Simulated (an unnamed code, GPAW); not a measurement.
# Optical response of a layer of TlSe (model structure), part 2 of 2

Wanted: the polarisability per area and the absorbance of a TlSe (model structure) sheet. The cell was made here by substitution or stacking, whether or not such a phase is known. The cell is first relaxed with the unnamed code.

GPAW 26.7.0; DFT, revPBE, plane-wave PAW (GPAW data sets), scalar-relativistic, RPA, optical limit.

So far: The structure; Relaxation.

## Step 3: Ground state

The self-consistent density comes first; it also tells whether there is a gap, which decides the occupations and the need for a Drude term.

This step: DFT, revPBE, plane-wave PAW (GPAW data sets), scalar-relativistic, ground state (GPAW 26.7.0).

The cell differs from the one that the last finished run ended in (c 34.626 → 21.358 Å).

gs.py

```python
from ase import Atoms
from ase.dft.bandgap import bandgap
from gpaw import GPAW, PW, FermiDirac

atoms = Atoms(['Tl', 'Tl', 'Se', 'Se'],
              cell=[[4.314505551705, -0.000000003138, 0.000000000000],
                    [2.157252778570, 3.736471410977, 0.000000000000],
                    [0.000000000000, 0.000000000000, 21.357712000000]],
              scaled_positions=[[0.666666666667, 0.666666666667, 0.430810984750],
                                [0.666666666667, 0.666666666667, 0.569189015250],
                                [0.000000000000, 1.000000000000, 0.628477284500],
                                [0.000000000000, 0.000000000000, 0.371522715500]],
              pbc=[True, True, False])
atoms.calc = GPAW(mode=PW(500), xc='revPBE', kpts={'size': (6, 6, 1), 'gamma': True},
                  occupations=FermiDirac(0.05), maxiter=150, txt='gs.txt')
print('energy (eV)', atoms.get_potential_energy())
print('Fermi level (eV)', atoms.calc.get_fermi_level())
print('valence electrons', atoms.calc.get_number_of_electrons())
print('gap (eV)', bandgap(atoms.calc, output=None)[0])
print('direct gap (eV)', bandgap(atoms.calc, direct=True, output=None)[0])
atoms.calc.write('gs.gpw')
```

The run is started by

```
$ OMP_NUM_THREADS=1 python gs.py
```

Numbers of over 12 decimals in the logs are rounded to 6 here.

The log of the run:

```text
__  _  _
 | _ |_)|_||  |
 |__||  | ||/\| - 26.7.0

Versions:
  Python: 3.12.14
  ASE:    3.29.0
  Numpy:  2.5.5
  Scipy:  1.18.1
  Libxc:  7.0.0

Input parameters:
  mode=PW(ecut=500.0),
  kpts=MonkhorstPack(size=(6, 6, 1), gamma=True),
  maxiter=150,
  occupations=Occupations(name='fermi-dirac', width=0.05, fixmagmom=False),
  xc=XC(name='revPBE')

Diagonalizing LCAO Hamiltonian
Converting LCAO to pw mode

               Se

                   Tl

                   Tl

       Se

Atoms  # Å, Bohr magnetons
|   | symbol |        x |        y |         z |    initial magnetic moments |
| 0 |     Tl | 4.314506 | 2.490981 |  9.201137 | ( 0.0000,  0.0000,  0.0000) |
| 1 |     Tl | 4.314506 | 2.490981 | 12.156575 | ( 0.0000,  0.0000,  0.0000) |
| 2 |     Se | 2.157253 | 3.736471 | 13.422837 | ( 0.0000,  0.0000,  0.0000) |
| 3 |     Se | 0.000000 | 0.000000 |  7.934875 | ( 0.0000,  0.0000,  0.0000) |

Unit cell  # Å
| periodic |        x |         y |         z |   lengths |    angles |
|      yes | 4.314506 | -0.000000 |  0.000000 |  4.314506 | 90.000000 |
|      yes | 2.157253 |  3.736471 |  0.000000 |  4.314506 | 90.000000 |
|       no | 0.000000 |  0.000000 | 21.357712 | 21.357712 | 60.000000 |

Number of symmetries: 12
Symmetry operations  # r_c * U_cc + t_c -> r_c
|    | kind |            matrix            |
|  0 |  E   |  1, 0, 0,  0, 1, 0,  0, 0, 1 |
|  1 |  σ   |  1, 0, 0,  0, 1, 0,  0, 0,-1 |
|  2 |  σ   |  1,-1, 0,  0,-1, 0,  0, 0, 1 |
|  3 |  C2  |  1,-1, 0,  0,-1, 0,  0, 0,-1 |
|  4 |  σ   |  0, 1, 0,  1, 0, 0,  0, 0, 1 |
|  5 |  C2  |  0, 1, 0,  1, 0, 0,  0, 0,-1 |
|  6 |  C3  |  0,-1, 0,  1,-1, 0,  0, 0, 1 |
|  7 |  S3  |  0,-1, 0,  1,-1, 0,  0, 0,-1 |
|  8 |  C3  | -1, 1, 0, -1, 0, 0,  0, 0, 1 |
|  9 |  S3  | -1, 1, 0, -1, 0, 0,  0, 0,-1 |
| 10 |  σ   | -1, 0, 0, -1, 1, 0,  0, 0, 1 |
| 11 |  C2  | -1, 0, 0, -1, 1, 0,  0, 0,-1 |

BZ-sampling:
  Number of BZ points: 36
  Number of IBZ points: 7

  Monkhorst-Pack size: [6, 6, 1]
  Monkhorst-Pack shift: [0.083333, 0.083333, 0.0]

K-points  # in reciprocal-cell coordinates
|   |                                coordinates |     weight |
| 0 | (  0.00000000,   0.00000000,   0.00000000) | 0.02777778 |
| 1 | (  0.16666667,   0.16666667,   0.00000000) | 0.16666667 |
| 2 | (  0.33333333,  -0.33333333,   0.00000000) | 0.05555556 |
| 3 | (  0.33333333,   0.16666667,   0.00000000) | 0.16666667 |
| 4 | (  0.33333333,   0.33333333,   0.00000000) | 0.16666667 |
| 5 | (  0.50000000,   0.33333333,   0.00000000) | 0.33333333 |
| 6 | (  0.50000000,   0.50000000,   0.00000000) | 0.08333333 |

Plane wave coefficients: 8778
Cutoff: 500.0 eV

Spin-components: 1 (collinear spins)
Bands:           26
Projectors:      22
Spin-degeneracy: 2
Datatype:        complex128

Parallelization:
  kpt:    1
  domain: 1
  band:   1

Density:
  Valence electrons: 38.0
  Components: 1
  Grid points: [ 24  24 112]
  Charge: 0.0  # |e|

Potential:
  Grid points: [ 24  24 112]

species:
  Tl:
    name:    Thallium
    id:
    Z:       81.0
    valence: 13
    core:    68
    charge:  0.0  # [|e|]
    compensation charges:
      type: gauss
      rc: 0.38  # [Å]
      lmax: 2
    cutoffs:
      filter: 2.11  # [Å]
      core: 2.55  # [Å]
    projectors
    | kind |    occ | energy [eV] | rcut [Å] |
    |   6s |  2.000 |      -9.422 |    1.212 |
    |   6p |  1.000 |      -2.297 |    1.270 |
    |   5d | 10.000 |     -15.492 |    1.191 |
    |    s |        |      17.789 |    1.212 |
    |    p |        |      24.914 |    1.270 |
    |    d |        |      11.720 |    1.191 |

    Using partial waves for Tl as LCAO basis

  Se:
    name:    Selenium
    id:
    Z:       34.0
    valence: 6
    core:    28
    charge:  0.0  # [|e|]
    compensation charges:
      type: gauss
      rc: 0.27  # [Å]
      lmax: 2
    cutoffs:
      filter: 1.77  # [Å]
      core: 2.67  # [Å]
    projectors
    | kind |    occ | energy [eV] | rcut [Å] |
    |   4s |  2.000 |     -17.218 |    0.847 |
    |   4p |  4.000 |      -6.473 |    1.005 |
    |    s |        |       9.994 |    0.847 |
    |    p |        |      20.738 |    1.005 |
    |    d |        |       0.000 |    0.847 |

    Using partial waves for Se as LCAO basis

Reference energy: -1232328.056813  # eV

eigensolver:
  PPCG
  Converge bands: occupied
  niter=2

density mixing:
  MSR1-Mixer
  Pratt-step length: 0.05
  Maximum mixing coefficient: 0.75
  Old densities: 10
  SVD Regularization: 0.005
  Good broyden scale: 1.0
  Trust region scale: 1.0
  Backstep threshold: 4.0
  History deletion threshold: 6.0
  Fourier metric: weight=20.0, sigma=0.015

occupation numbers:
  Fermi-Dirac:
    width: 0.0500  # eV

poisson solver:
  ecut: 4000.0  # eV

xc functional:
  name: revPBE with 2 nearest neighbor stencil

convergence criteria:
- Maximum [total energy] change in last 3 cyles: 0.0005 eV / valence electron
- Maximum integral of absolute [dens]ity change: 0.0001 electrons / valence electron
- Maximum integral of absolute [eigenst]ate change: 4e-08 eV^2 / valence electron
maximum number of iterations: 150

SCF iterations
|iter     |      energy | eigst |  dens |
|iter:   1||  -12.083500 | -0.38 |       |
|iter:   2||  -11.957097 | -2.06 | -1.24 |
|iter:   3||  -11.686176 | -1.73 | -1.29 |
|iter:   4||  -11.688345 | -2.81 | -1.66 |
|iter:   5||  -11.694619c| -3.55 | -2.09 |
|iter:   6||  -11.693949c| -3.88 | -2.59 |
|iter:   7||  -11.694055c| -5.04 | -3.16 |
|iter:   8||  -11.694080c| -5.68 | -3.61 |
|iter:   9||  -11.694081c| -6.63 | -4.31c|
|iter:  10||  -11.694082c| -7.44c| -4.88c|

Converged in 10 steps
Energy contributions relative to reference atoms: (reference = -1232328.056813)

Energy contributions:
  Kinetic:          19.414635
  Coulomb:         -19.307466
  Zero:              0.011229
  External:          0.000000
  Xc:              -11.811828
  Entropy:          -0.001305
  Spinorbit:         0.000000
  ----------------------------
  Free energy:     -11.694734
  Extrapolated:    -11.694082

dipole moment: (-43.975949, -25.389526, 0.000175)  # |e|*Ang

Fermi level: -1.926
Eigenvalues  # (at kpt = [0.000, 0.000, 0.000])
| band index |      eig [eV] | occ [0-2] |
|          0 |       -14.478 |     2.000 |
|        ... |               |           |
|         11 |       -12.579 |     2.000 |
|         12 |        -7.900 |     2.000 |
|         13 |        -5.809 |     2.000 |
|         14 |        -2.827 |     2.000 |
|         15 |        -2.827 |     2.000 |
|         16 |        -2.744 |     2.000 |
|         17 |        -2.744 |     2.000 |
|         18 |        -2.249 |     1.997 |
|         19 |        -1.775 |     0.093 |
|         20 |        -0.070 |     0.000 |
|         21 |         2.467 |     0.000 |
|         22 |         2.467 |     0.000 |
|         23 |         3.268 |     0.000 |
|         24 |         3.679 |     0.000 |
|         25 |         3.679 |     0.000 |

Gap: 0.396 eV
Transition (v -> c):
  (s=0, k=1, n=18, [0.17, 0.17, 0.00]) -> (s=0, k=0, n=19, [0.00, 0.00, 0.00])
Direct/indirect transitions are different
Direct gap: 0.475 eV
Transition at: (s=0, k=0, n=18, [0.00, 0.00, 0.00])
vacuum-level: 3.627  # V

--- standard output ---
energy (eV) -11.694082
Fermi level (eV) -1.925650
valence electrons 38.0
gap (eV) 0.396249
direct gap (eV) 0.474672
```

Numbers from this step:

```
energy                 : -11.69 eV
Fermi energy           : -1.926 eV
gap on the k-mesh      : 0.3962 eV
direct gap on the mesh : 0.4747 eV
electrons              : 38
```

There is a gap, 0.40 eV on this mesh (points off the mesh can give less), so no carriers' term is needed.

## Step 4: Bands for the response

The response needs many more empty bands than the density does.

This step: DFT, revPBE, plane-wave PAW (GPAW data sets), scalar-relativistic, bands at fixed density (GPAW 26.7.0).

nscf.py

```python
from ase.dft.bandgap import bandgap
from gpaw import GPAW, FermiDirac

calc = GPAW('gs.gpw').fixed_density(kpts={'size': (18, 18, 1), 'gamma': True}, nbands=78, convergence={'bands': 72},
                                    occupations=FermiDirac(0.001), txt='nscf.txt')
print('gap (eV)', bandgap(calc, output=None)[0])
print('direct gap (eV)', bandgap(calc, direct=True, output=None)[0])
print('top band over the Fermi level (eV)', min(calc.get_eigenvalues(kpt=k)[71] for k in range(len(calc.get_ibz_k_points()))) - calc.get_fermi_level())
calc.write('full.gpw', mode='all')
```

The run is started by

```
$ OMP_NUM_THREADS=1 python nscf.py
```

The log of the run:

```text
Diagonalizing LCAO Hamiltonian
Converting LCAO to pw mode
convergence criteria:
- Maximum integral of absolute [eigenst]ate change: 4e-08 eV^2 / valence electron
maximum number of iterations: 150

SCF iterations
|iter     |      energy | eigst |  dens |
|iter:   1||             | +3.55 |       |
|iter:   2||             | +2.17 |       |
|iter:   3||             | +1.35 |       |
|iter:   4||             | +0.54 |       |
|iter:   5||             | -0.14 |       |
|iter:   6||             | -0.61 |       |
|iter:   7||             | -1.13 |       |
|iter:   8||             | -1.56 |       |
|iter:   9||             | -2.04 |       |
|iter:  10||             | -2.49 |       |
|iter:  11||             | -2.98 |       |
|iter:  12||             | -3.43 |       |
|iter:  13||             | -3.90 |       |
|iter:  14||             | -4.34 |       |
|iter:  15||             | -4.77 |       |
|iter:  16||             | -5.20 |       |
|iter:  17||             | -5.65 |       |
|iter:  18||             | -6.05 |       |
|iter:  19||             | -6.47 |       |
|iter:  20||             | -6.85 |       |
|iter:  21||             | -7.21 |       |
|iter:  22||             | -7.51c|       |
SCF steps: 22
  __  _  _
 | _ |_)|_||  |
 |__||  | ||/\| - 26.7.0

Versions:
  Python: 3.12.14
  ASE:    3.29.0
  Numpy:  2.5.5
  Scipy:  1.18.1
  Libxc:  7.0.0

Input parameters:
  mode=PW(ecut=500.0),
  convergence={'bands': 72},
  gpts=array([ 24,  24, 112]),
  kpts=MonkhorstPack(size=(18, 18, 1), gamma=True),
  maxiter=150,
  nbands=78,
  occupations=Occupations(name='fermi-dirac', width=0.001, fixmagmom=False),
  parallel={},
  xc=XC(name='revPBE')

--- standard output ---
gap (eV) 0.382035
direct gap (eV) 0.474672
top band over the Fermi level (eV) 17.274821
```

This step gave:

| Quantity | Value |
| --- | --- |
| gap on the k-mesh | 0.3820 eV |

## Step 5: Dielectric function, RPA

Transitions between filled and empty bands, summed over the zone, give the optical response, so mesh, band count and broadening shape it.

The induced potential is part of this response.

This step: DFT, revPBE, plane-wave PAW (GPAW data sets), scalar-relativistic, RPA, optical limit (GPAW 26.7.0).

df.py

```python
from gpaw.response.df import DielectricFunction

df = DielectricFunction('full.gpw', frequencies={'type': 'nonlinear', 'domega0': 0.03, 'omega2': 8},
                        ecut=50,
                        eta=0.05,
                        nbands=72,
                        truncation='2D',
                        txt='df.txt')
for direction in ['x', 'z']:
    df.get_polarizability(xc='RPA', direction=direction, filename=f'df_{direction}.csv')
```

The run is started by

```
$ OMP_NUM_THREADS=1 python df.py
```

The log of the run:

```text
Using integrator: PointIntegrator
NonLinearFrequencyDescriptor(from 0.000 to 32.111 eV, 403 points)
Nonperiodic BCs:  [False False  True]
Using integrator: PointIntegrator
NonLinearFrequencyDescriptor(from 0.000 to 32.111 eV, 403 points)
Nonperiodic BCs:  [False False  True]

Calculating chi0 body with:
    Ground state adapter containing:
    Number of spins: 1
    Number of kpoints: 324
    Number of irreducible kpoints: 37
    Number of completely occupied states: 19
    Number of partially occupied states: 19

    Linear response parametrization:
    q_c: [0.0, 0.0, 0.0]
    Number of frequency points: 403
    Planewave cutoff: 50.0
    Number of bands: 72
    Number of planewaves: 295
    Broadening (eta): 0.05

Integrating chi0 body.

Symmetries of q_c:
    Direct symmetries (Uq -> q): 12
    Indirect symmetries (TUq -> q): 12
In total 24 allowed symmetries.

37 groups of equivalent kpoints. 88.580247% reduction.

Integral kind: spectral function

Calculating chi0 optical extensions with:
    Ground state adapter containing:
    Number of spins: 1
    Number of kpoints: 324
    Number of irreducible kpoints: 37
    Number of completely occupied states: 19
    Number of partially occupied states: 19

    Linear response parametrization:
    Number of frequency points: 403
    Planewave cutoff: 50.0
    Number of bands: 72
    Number of planewaves: 295
    Broadening (eta): 0.05
Integrating chi0 head and wings.

Symmetries of q_c:
    Direct symmetries (Uq -> q): 12
    Indirect symmetries (TUq -> q): 12
In total 24 allowed symmetries.

37 groups of equivalent kpoints. 88.580247% reduction.

Integral kind: spectral function wings
```

Numbers from this step:

| Item | Value |
| --- | --- |
| static polarisability along x | 5.865 Å |

Some rows of df_x.csv (energy; Re and Im without local fields; Re and Im with them):

```text
0.000000, 6.942986, 0.000000, 5.865084, 0.000000
0.460735, 7.305988, 0.090646, 6.172800, 0.077082
0.943989, 9.553514, 2.386581, 8.114631, 2.099534
1.451455, 6.540635, 3.841880, 5.336073, 3.348364
1.984998, 8.446159, 1.964556, 6.481458, 1.436821
2.546682, 3.464464, 9.258165, 4.071135, 6.706279
3.138794, 1.174365, 2.986366, -0.306936, 3.020227
3.763875, 4.986908, 5.151107, 3.262620, 3.873352
4.424758, 0.229408, 5.866086, -0.011447, 4.732429
5.124608, -1.001455, 4.912168, 0.127842, 3.992667
5.866977, -1.653245, 5.771835, -0.558465, 4.684963
6.655862, -2.727026, 3.151120, -1.441351, 3.096087
7.495775, -2.100904, 1.129124, -2.051299, 1.393918
8.391833, -1.005546, 1.062084, -1.092319, 1.001335
9.349861, -1.042467, 1.552750, -0.730529, 0.994698
10.376517, -1.048008, 1.200776, -0.656752, 0.784086
11.479449, -0.992205, 0.810854, -0.548569, 0.604514
12.667487, -0.787498, 0.358551, -0.709494, 0.401708
13.950874, -0.670448, 0.436177, -0.355258, 0.448899
15.341572, -0.499636, 0.593544, -0.257778, 0.455556
16.853625, -0.483767, 0.398748, -0.330806, 0.353337
```

The absorbance of the free sheet, E ∥ x has structure finer than the step of the table below, so its rows give means over 0.5 eV, whole bins alone (the curve runs from 0 to 17.2 eV). Peaks (eV: height): 2.47: 13.4, 2.78: 15.2, 4.07: 19.1, 4.42: 11.7, 5.27: 13.8, 5.82: 15.8, 6.39: 13.9.

Sum at mesh points, not converged in k; values under the direct gap are tails of Lorentzian lines. Table of absorbance of the free sheet, E ∥ x by photon energy; means over each step:

```tsv
photon energy (eV)	absorbance of the free sheet, E ∥ x (%)
0.5	0.0388
1.0	1.41
1.5	2.35
2.0	3.48
2.5	11.2
3.0	10.9
3.5	6.31
4.0	13.0
4.5	7.90
5.0	11.1
5.5	10.6
6.0	13.8
6.5	12.4
7.0	9.99
7.5	6.57
8.0	5.18
8.5	4.44
9.0	5.22
9.5	6.25
10.0	4.77
10.5	4.94
11.0	4.08
11.5	4.47
12.0	5.04
12.5	3.61
13.0	2.66
13.5	2.78
14.0	3.46
14.5	3.55
15.0	4.27
15.5	5.14
16.0	4.61
16.5	3.43
```

The Im polarisability per area has structure finer than the step of the table below, so its rows give means over 0.5 eV, whole bins alone (the curve runs from 0 to 17.2 eV). Peaks (eV: height): E ∥ x 1.14: 4.47, 2.43: 9.96, 2.78: 10.2, 4.02: 9.32, 4.42: 4.73, 5.27: 4.79, 5.77: 5.12; E ∥ z 9.09: 0.481, 10.10: 0.849, 10.52: 1.11, 10.88: 1.42, 11.87: 0.903, 16.23: 1.22.

Sum at mesh points, not converged in k; values under the direct gap are tails of Lorentzian lines. Table of Im polarisability per area by photon energy; means over each step:

```tsv
photon energy (eV)	E ∥ x (Å)	E ∥ z (Å)
0.5	0.105	0.00658
1.0	2.09	0.0143
1.5	2.56	0.0165
2.0	2.84	0.0205
2.5	7.98	0.0239
3.0	6.64	0.102
3.5	3.04	0.0595
4.0	6.03	0.129
4.5	3.02	0.161
5.0	3.94	0.0990
5.5	3.41	0.128
6.0	4.23	0.0923
6.5	3.43	0.0771
7.0	2.52	0.143
7.5	1.49	0.246
8.0	1.08	0.262
8.5	0.860	0.321
9.0	0.960	0.393
9.5	1.10	0.289
10.0	0.791	0.596
10.5	0.779	0.889
11.0	0.609	1.08
11.5	0.638	0.667
12.0	0.696	0.851
12.5	0.472	0.706
13.0	0.330	0.692
13.5	0.332	0.568
14.0	0.402	0.511
14.5	0.399	0.432
15.0	0.468	0.436
15.5	0.550	0.414
16.0	0.478	0.956
16.5	0.338	0.712
```

## Step 6: What came out

| Item | Value |
| --- | --- |
| static polarisability along x | 5.87 Å |

**Reading.** At this level (revPBE, RPA) the TlSe sheet has a static in-plane polarisability of 5.87 Å and absorbs 4.8 % of green light at normal incidence. On the mesh the gap is 0.38 eV and the least direct gap 0.47 eV, so on this mesh the band edges lie at different points. Excitons and phonon-assisted transitions are missing; revPBE gaps are as a rule too small, which pulls the onset down and the polarisability up, while the missing spin-orbit coupling works the other way with such heavy atoms. Spin-orbit coupling is left out although heavy atoms are present. The curves end at 17 eV, about where the summed bands run out. GPAW gives the polarisability directly, with the Coulomb interaction cut off across the sheet. The sum runs over mesh points 0.09 Å⁻¹ apart with no interpolation, so peaks are partly noise of the mesh; over so small a direct gap single mesh points weigh heavily, so ε∞, n and their changes from run to run can be far off. Besides steps told in other documents, this task had 1 step that the program refused or didn't finish and 2 steps that ran out of time; those not told in a step above aren't shown.

[Machine, clock and banner lines and Python warnings are left out of the logs.]

[Logs are printed without paths, hosts, clocks, repeated set-up lines and the standing remarks that a program may print on its own settings, such as how far it seeks lower states.]

[Hosts, paths, dates, database ids (printed as entryN), source tags and the programs' standing remarks are cut or masked in the printed files.]
